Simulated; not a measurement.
# How settings change the result for bare LaP nanowire along [001] (32 atoms), part 2 of 3

Aim: see how far forces, energy and gap of bare LaP nanowire along [001] (32 atoms) move when the settings change, and what each change costs. A setting counts as converged where the r.m.s. difference of forces stays under 1 % of the r.m.s. force.

Kohn-Sham DFT, PBE, PAW (set soft_2), plane waves.

The cell: 16 La and 16 P. Beside vacuum, support functions can miss their usual error bounds without a warning. Only the Γ point is sampled in the main run, in a cell whose periodic width is 24 Å. No spin–orbit coupling is included.

So far. Step 4 (JTH PAW set (840 eV)): Forces differ from the reference by 6.1 meV/Å r.m.s., 0.96 % of their size; the gap by -0.013 eV. It took 29 s and 13 cycles; the reference's time can't be set against it, since the two runs asked for unlike analyses. Step 5 (Functional RPBE): Forces differ from the reference by 76 meV/Å r.m.s., 12 % of their size; the gap by +0.057 eV.

## (6) Functional LDA

LDA has no gradient correction and tends to overbind.

This step: Kohn-Sham DFT, LDA, PAW (set soft_2), plane waves.

Input file input.yaml:

```yaml
crystal:
  lattice:
    - [15.0125, 0.0, 0.0]
    - [0.0, 15.0125, 0.0]
    - [0.0, 0.0, 24.1]
  atoms:
    [... the 32 atom lines of step 2 ...]
kpoints:
  mp_grid: { grid: [1, 1, 1] }
hamiltonian:
  xc: lda
scf:
  occupations: { method: fermi_dirac, width: 0.025 }
output:
  forces: true
  populations: true
  dos:
    method: { smearing: { sigma: 0.15 } }
    de: 0.1
    projected: { site_lists: { La: [La], P: [P] } }
  eigenvalues: true
```

On the command line:

```sh
$ dft run input.yaml --threads 8 --pin off --max-ram 15872MiB --backend cpu --events-out ev --progress --plain --runs-dir out
```

The log of the run:

```text
[...]
Crystal: 32 atoms, lattice volume = 5431.541 Å³
Basis set: ecut = 420 eV, 106057 PW (Γ)
Bands: 160, of which v1, the nominal top of the filled ones, is band 128 counted from 1 (127 counted from 0)
Symmetry: 1 space group operations
[...]
k-points: 1
[...]
SCF iter   1: F=—  HF=-108849.943064 eV  |F-HF|=—  |Δ(HF+E_count)|=         —  Δρ=2.36e-3  dr2=5.76e-1  ethr=1.77e-3  ⟨swp⟩=11.0  Hψ=978  notcnv=0
[...]
SCF iter   9: F=—  HF=-108849.868214 eV  |F-HF|=—  |Δ(HF+E_count)|=   1.51e-7  Δρ=1.35e-6  dr2=3.41e-7  ethr=2.37e-9  ⟨swp⟩=3.0  Hψ=186  notcnv=0  defer=23
SCF iter  10: F=-108849.868214 eV  HF=-108849.868214 eV  |F-HF|=6.68e-9  |Δ(HF+E_count)|=   1.30e-7  Δρ=6.00e-7  dr2=5.29e-8  ethr=3.91e-11  ⟨swp⟩=97.0  Hψ=2295  notcnv=0
SCF 1 converged in 10 iterations: F = -108849.868214 eV  dr2 = 5.29e-8
[...]
SCF converged after 10 iterations
Free energy (F): -108849.868214 eV
[...]
Internal energy: -108849.868214 eV  (E = F + TS)
E sigma→0 (E₀):  -108849.868214 eV
Entropy (-TS):   -0.000000 eV (-0.000 meV/atom)
Fermi energy:    -1.131544 eV
[...]
Σ components = -108849.868214   (vs F -108849.868214, Δ=0.00e0)
--- Forces (eV/Å), atoms counted from 1 ---
  atom   1  La     1.12155444     1.25569848     0.08265300
  atom   2  P     -0.71018462     0.78350797     0.00714812
  atom   3  La    -1.36212519    -1.27290410     0.20894618
  atom   4  P      0.83888953    -0.78654651    -0.05690356
[...]
atom  32  P     -0.66639237    -0.68743756    -0.05076401
  max |Σ_I F_I| component: 3.17e-4 eV/Å
--- Band table (eV) ---
[...]
--- Löwdin populations: 32 sites ---
  site symbol       q [e]
     0     La     10.3756
     1      P      5.5741
     2     La     10.3670
[...]
31      P      5.5697
  spilling = 0.002867 (of n_electrons = 256.000000)
```

Wall time 11 s (8 threads of AMD EPYC 9R45, shared host); peak memory 3.6 GiB.

Forces differ from the reference by 184 meV/Å r.m.s., 29 % of their size; the gap by -0.080 eV.

## (7) Support functions medium

The cell is solved in localised support functions.

This step: Kohn-Sham DFT, PBE, PAW (set soft_2), localised support functions (medium).

input.yaml, the sections that differ from step 6:

```yaml
hamiltonian:
  xc: pbe
scf:
  occupations: { method: fermi_dirac, width: 0.025 }
  eigensolver: { kind: { support_functions: { accuracy: medium } } }
  mixing: { beta: 0.2 }
  max_iter: 150
output:
  forces: true
  populations: true
  dos:
    method: { smearing: { sigma: 0.1 } }
    de: 0.1
    projected: { site_lists: { La: [La], P: [P] } }
  eigenvalues: true
# crystal, kpoints: as in step 6
```

The log of the run:

```text
Warning: scf.eigensolver.kind.support_functions: disabling space-group detection — the functions' gradient is summed over unrotated k-points, so no spatial operation reduces the k-mesh or symmetrises the density; time reversal is kept, so that k and −k are solved as one point where they differ and the mesh holds both, and exact exchange and, on two spinor components, a DFT+U term hold to it where the run has them: [...]
settings of this run that can trade accuracy for cost: scf.eigensolver.kind.support_functions [...]
[...]
Crystal: 32 atoms, lattice volume = 5431.541 Å³
Basis set: ecut = 420 eV, 106057 PW (Γ), exchange–correlation on 216×216×324 points (8 copies of the dense FFT grid, shifted against one another)
Bands: 154, of which v1, the nominal top of the filled ones, is band 128 counted from 1 (127 counted from 0)
Symmetry: 1 space group operations
k-points: 1
[...]
SCF iter   1: F=—  HF=-112140.777975 eV  |F-HF|=—  |Δ(HF+E_count)|=         —  Δρ=1.94e-2  dr2=8.98e1  ethr=1.00e-1
[...]
SCF iter  20: F=—  HF=-112117.649310 eV  |F-HF|=—  |Δ(HF+E_count)|=   1.61e-5  Δρ=3.56e-6  dr2=1.58e-6  ethr=7.17e-10  κ⁻¹=3.4e-6(r=7)
SCF iter  21: F=-112117.649323 eV  HF=-112117.649323 eV  |F-HF|=2.39e-9  |Δ(HF+E_count)|=   1.28e-5  Δρ=1.01e-6  dr2=1.25e-7  ethr=6.16e-10
SCF 1 converged in 21 iterations: F = -112117.649768 eV  dr2 = 1.25e-7
[...]
output.dos: on the support functions the solved levels are converged up to 1.118 eV from the Fermi level, so that the curves end at 0.565 eV, below the run's highest bands: a larger scf.n_extra_bands or scf.max_iter (beside forces or a stress its default or more) can extend them
SCF converged after 21 iterations
Stability not checked: this state was not tested for a lower state beside it, because the mixer in use, unlike msr1, does not test its closes by its own steps (another_mixer; see scf.mixing.algorithm and scf.lower_state_search)
Free energy (F): -112117.649768 eV
[...]
Internal energy: -112117.649768 eV  (E = F + TS)
E sigma→0 (E₀):  -112117.649768 eV
Fermi energy:    -0.871052 eV
[...]
Σ components = -112117.649768   (vs F -112117.649768, Δ=0.00e0)
--- Forces (eV/Å), atoms counted from 1 ---
  atom   1  La     0.89012666     1.03160308     0.09438558
  atom   2  P     -0.48999200     0.57244083     0.01348353
  atom   3  La    -1.13671754    -1.04750265     0.22595859
  atom   4  P      0.62856038    -0.57446491    -0.05389183
[...]
atom  32  P     -0.44852578    -0.46582324    -0.06447221
  max |Σ_I F_I| component: 1.66e-4 eV/Å
--- Band table (eV) ---
[...]
--- Löwdin populations: 32 sites ---
  site symbol       q [e]
     0     La     10.3429
     1      P      5.6071
     2     La     10.3344
[...]
31      P      5.6026
  spilling = 0.002847 (of n_electrons = 256.000000)
[...]
```

Wall time 75 s (8 threads); peak memory 6.7 GiB; 9.6 min of CPU time.

The program notes that the band table was not solved further than the SCF left it and it switched symmetry off.

Keys that differ from the reference: support_functions.accuracy = "medium", scf.max_iter = 150 and scf.mixing.beta = 0.2.

Forces differ from the reference by 0.071 meV/Å r.m.s., 0.011 % of their size, well within a tolerance of 1 %; the energy by -0.37 meV/atom. It took 75 s and 21 cycles; the reference's time can't be set against it, since the two runs asked for unlike analyses.

## (8) K-mesh 1×1×2

A denser mesh tests the sampling of the Brillouin zone.

This step: Kohn-Sham DFT, PBE, PAW (set soft_2), plane waves.

input.yaml, the sections that differ from step 7:

```yaml
kpoints:
  mp_grid: { grid: [1, 1, 2] }
scf:
  occupations: { method: fermi_dirac, width: 0.025 }
output:
  forces: true
  populations: true
  dos:
    method: { smearing: { sigma: 0.08 } }
    de: 0.1
    projected: { site_lists: { La: [La], P: [P] } }
  eigenvalues: true
# crystal, hamiltonian: as in step 7
```

The log of the run:

```text
[...]
Crystal: 32 atoms, lattice volume = 5431.541 Å³
Basis set: ecut = 420 eV, 106057 PW (Γ), exchange–correlation on 216×216×324 points (8 copies of the dense FFT grid, shifted against one another)
Bands: 160, of which v1, the nominal top of the filled ones, is band 128 counted from 1 (127 counted from 0)
Symmetry: 1 space group operations
[...]
k-points: 2
[...]
SCF iter   1: F=—  HF=-112117.588109 eV  |F-HF|=—  |Δ(HF+E_count)|=         —  Δρ=8.58e-4  dr2=1.44e-1  ethr=1.77e-3  ⟨swp⟩=24.0  Hψ=2525  notcnv=0  defer=1
[...]
SCF iter   9: F=—  HF=-112117.641096 eV  |F-HF|=—  |Δ(HF+E_count)|=   5.30e-7  Δρ=1.05e-6  dr2=1.02e-7  ethr=6.21e-10  ⟨swp⟩=3.0  Hψ=493  notcnv=0  defer=49
SCF iter  10: F=-112117.641096 eV  HF=-112117.641096 eV  |F-HF|=1.80e-8  |Δ(HF+E_count)|=   1.59e-8  Δρ=3.95e-7  dr2=1.16e-8  ethr=3.91e-11  ⟨swp⟩=58.0  Hψ=3166  notcnv=0
SCF 1 converged in 10 iterations: F = -112117.641096 eV  dr2 = 1.16e-8
[...]
SCF converged after 10 iterations
Free energy (F): -112117.641096 eV
[...]
Internal energy: -112117.641096 eV  (E = F + TS)
E sigma→0 (E₀):  -112117.641096 eV
Fermi energy:    -0.871171 eV
[...]
Σ components = -112117.641096   (vs F -112117.641096, Δ=0.00e0)
--- Forces (eV/Å), atoms counted from 1 ---
  atom   1  La     0.89099044     1.03605879     0.09462391
  atom   2  P     -0.48829123     0.57450420     0.01372292
  atom   3  La    -1.13738692    -1.05223400     0.22662450
  atom   4  P      0.62644955    -0.57598463    -0.05443601
[...]
atom  32  P     -0.45026689    -0.46420473    -0.06440961
  max |Σ_I F_I| component: 6.94e-5 eV/Å
--- Band table (eV) ---
[...]
--- Löwdin populations: 32 sites ---
  site symbol       q [e]
     0     La     10.3422
     1      P      5.6077
     2     La     10.3336
[...]
31      P      5.6032
  spilling = 0.002858 (of n_electrons = 256.000000)
```

Wall time 20 s (8 threads); peak memory 11 GiB.

Forces differ from the reference by 2.2 meV/Å r.m.s., 0.36 % of their size, within a tolerance of 1 %; the energy by -0.095 meV/atom. It took 20 s and 10 cycles; the reference's time can't be set against it, since the two runs asked for unlike analyses.

## (9) Cutoff 350 eV

The basis is cut, and this run measures the price in accuracy. It goes from 420 to 350 eV.

input.yaml, the sections that differ from step 8:

```yaml
kpoints:
  mp_grid: { grid: [1, 1, 1] }
output:
  forces: true
  populations: true
  dos:
    method: { smearing: { sigma: 0.1 } }
    de: 0.1
    projected: { site_lists: { La: [La], P: [P] } }
  eigenvalues: true
basis:
  ecutwfc: "350 eV"
# crystal, hamiltonian, scf: as in step 8
```

The log of the run:

```text
Warning: basis.ecutwfc = 350 eV is below the records' recommended 420 eV, and the density's cutoff is lower with it unless basis.ecutrho_ratio is high enough to keep the records' density cutoff: compare with a run at a higher cutoff
[...]
Crystal: 32 atoms, lattice volume = 5431.541 Å³
Basis set: ecut = 350 eV, 80817 PW (Γ), exchange–correlation on 192×192×300 points (8 copies of the dense FFT grid, shifted against one another)
Bands: 160, of which v1, the nominal top of the filled ones, is band 128 counted from 1 (127 counted from 0)
Symmetry: 1 space group operations
[...]
k-points: 1
[...]
SCF iter   1: F=—  HF=-112117.462420 eV  |F-HF|=—  |Δ(HF+E_count)|=         —  Δρ=8.69e-4  dr2=1.39e-1  ethr=1.77e-3  ⟨swp⟩=19.0  Hψ=1233  notcnv=0
[...]
SCF iter   8: F=—  HF=-112117.513371 eV  |F-HF|=—  |Δ(HF+E_count)|=   8.93e-6  Δρ=3.28e-6  dr2=1.93e-6  ethr=2.75e-9  ⟨swp⟩=4.0  Hψ=313  notcnv=0  defer=23
SCF iter   9: F=-112117.513371 eV  HF=-112117.513371 eV  |F-HF|=5.06e-9  |Δ(HF+E_count)|=   3.08e-7  Δρ=1.04e-6  dr2=1.00e-7  ethr=3.91e-11  ⟨swp⟩=58.0  Hψ=1619  notcnv=0
SCF 1 converged in 9 iterations: F = -112117.513371 eV  dr2 = 1.00e-7
[...]
SCF converged after 9 iterations
Free energy (F): -112117.513371 eV
[...]
Internal energy: -112117.513371 eV  (E = F + TS)
E sigma→0 (E₀):  -112117.513371 eV
Fermi energy:    -0.871188 eV
[...]
Σ components = -112117.513371   (vs F -112117.513371, Δ=0.00e0)
--- Forces (eV/Å), atoms counted from 1 ---
  atom   1  La     0.88997104     1.03144623     0.09439246
  atom   2  P     -0.49009977     0.57254562     0.01351515
  atom   3  La    -1.13657460    -1.04735697     0.22606145
  atom   4  P      0.62868063    -0.57462767    -0.05395226
[...]
atom  32  P     -0.44860011    -0.46594522    -0.06437162
  max |Σ_I F_I| component: 1.28e-4 eV/Å
--- Band table (eV) ---
[...]
--- Löwdin populations: 32 sites ---
  site symbol       q [e]
     0     La     10.3433
     1      P      5.6067
     2     La     10.3348
[...]
31      P      5.6023
  spilling = 0.002843 (of n_electrons = 256.000000)
```

Wall time 7.2 s (8 threads); peak memory 3.2 GiB.

The program notes that the cutoff lies under the one recommended for these potentials.

Forces differ from the reference by 0.1 meV/Å r.m.s., 0.016 % of their size, well within a tolerance of 1 %; the energy by +3.9 meV/atom.

## (10) Functional BLYP

BLYP pairs Becke exchange with LYP correlation, a common choice for molecules and liquids; it tends to underbind solids.

This step: Kohn-Sham DFT, BLYP, PAW (set soft_2), plane waves.

input.yaml, the sections that differ from step 9:

```yaml
hamiltonian:
  xc: blyp
output:
  forces: true
  populations: true
  dos:
    method: { smearing: { sigma: 0.15 } }
    de: 0.1
    projected: { site_lists: { La: [La], P: [P] } }
  eigenvalues: true
# crystal, kpoints, scf: as in step 9
# basis: removed
```

The log of the run:

```text
[...]
Crystal: 32 atoms, lattice volume = 5431.541 Å³
Basis set: ecut = 420 eV, 106057 PW (Γ), exchange–correlation on 216×216×324 points (8 copies of the dense FFT grid, shifted against one another)
Bands: 160, of which v1, the nominal top of the filled ones, is band 128 counted from 1 (127 counted from 0)
Symmetry: 1 space group operations
[...]
k-points: 1
[...]
SCF iter   1: F=—  HF=-112492.790234 eV  |F-HF|=—  |Δ(HF+E_count)|=         —  Δρ=2.86e-3  dr2=9.22e-1  ethr=1.77e-3  ⟨swp⟩=25.0  Hψ=1360  notcnv=0
[...]
SCF iter   9: F=—  HF=-112492.645183 eV  |F-HF|=—  |Δ(HF+E_count)|=   1.80e-7  Δρ=1.39e-6  dr2=3.54e-7  ethr=1.46e-9  ⟨swp⟩=2.0  Hψ=186  notcnv=0  defer=22
SCF iter  10: F=-112492.645183 eV  HF=-112492.645183 eV  |F-HF|=1.07e-8  |Δ(HF+E_count)|=   1.50e-8  Δρ=5.94e-7  dr2=3.56e-8  ethr=3.91e-11  ⟨swp⟩=72.0  Hψ=1667  notcnv=0
SCF 1 converged in 10 iterations: F = -112492.645183 eV  dr2 = 3.56e-8
[...]
SCF converged after 10 iterations
Free energy (F): -112492.645183 eV
[...]
Internal energy: -112492.645183 eV  (E = F + TS)
E sigma→0 (E₀):  -112492.645183 eV
Fermi energy:    -0.591006 eV
[...]
Σ components = -112492.645183   (vs F -112492.645183, Δ=0.00e0)
--- Forces (eV/Å), atoms counted from 1 ---
  atom   1  La     0.63378440     0.77740383     0.11145541
  atom   2  P     -0.32887107     0.41849407     0.02197699
  atom   3  La    -0.87951417    -0.79282841     0.24284928
  atom   4  P      0.47346409    -0.41951931    -0.04975079
[...]
atom  32  P     -0.29115395    -0.30411551    -0.07928080
  max |Σ_I F_I| component: 8.11e-5 eV/Å
--- Band table (eV) ---
[...]
--- Löwdin populations: 32 sites ---
  site symbol       q [e]
     0     La     10.3339
     1      P      5.6201
     2     La     10.3267
[...]
31      P      5.6158
  spilling = 0.002593 (of n_electrons = 256.000000)
```

The job ended after 11 s (8 threads; peak memory 4.2 GiB).

Forces differ from the reference by 176 meV/Å r.m.s., 28 % of their size; the gap by +0.066 eV.

[end of part 2 of 3]

[Logs are printed without paths, hosts, clocks, repeated set-up lines and the standing remarks that a program may print on its own settings, such as how far it seeks lower states.]

[Hosts, paths, dates, database ids (printed as entryN), source tags and the programs' standing remarks are cut or masked in the printed files.]
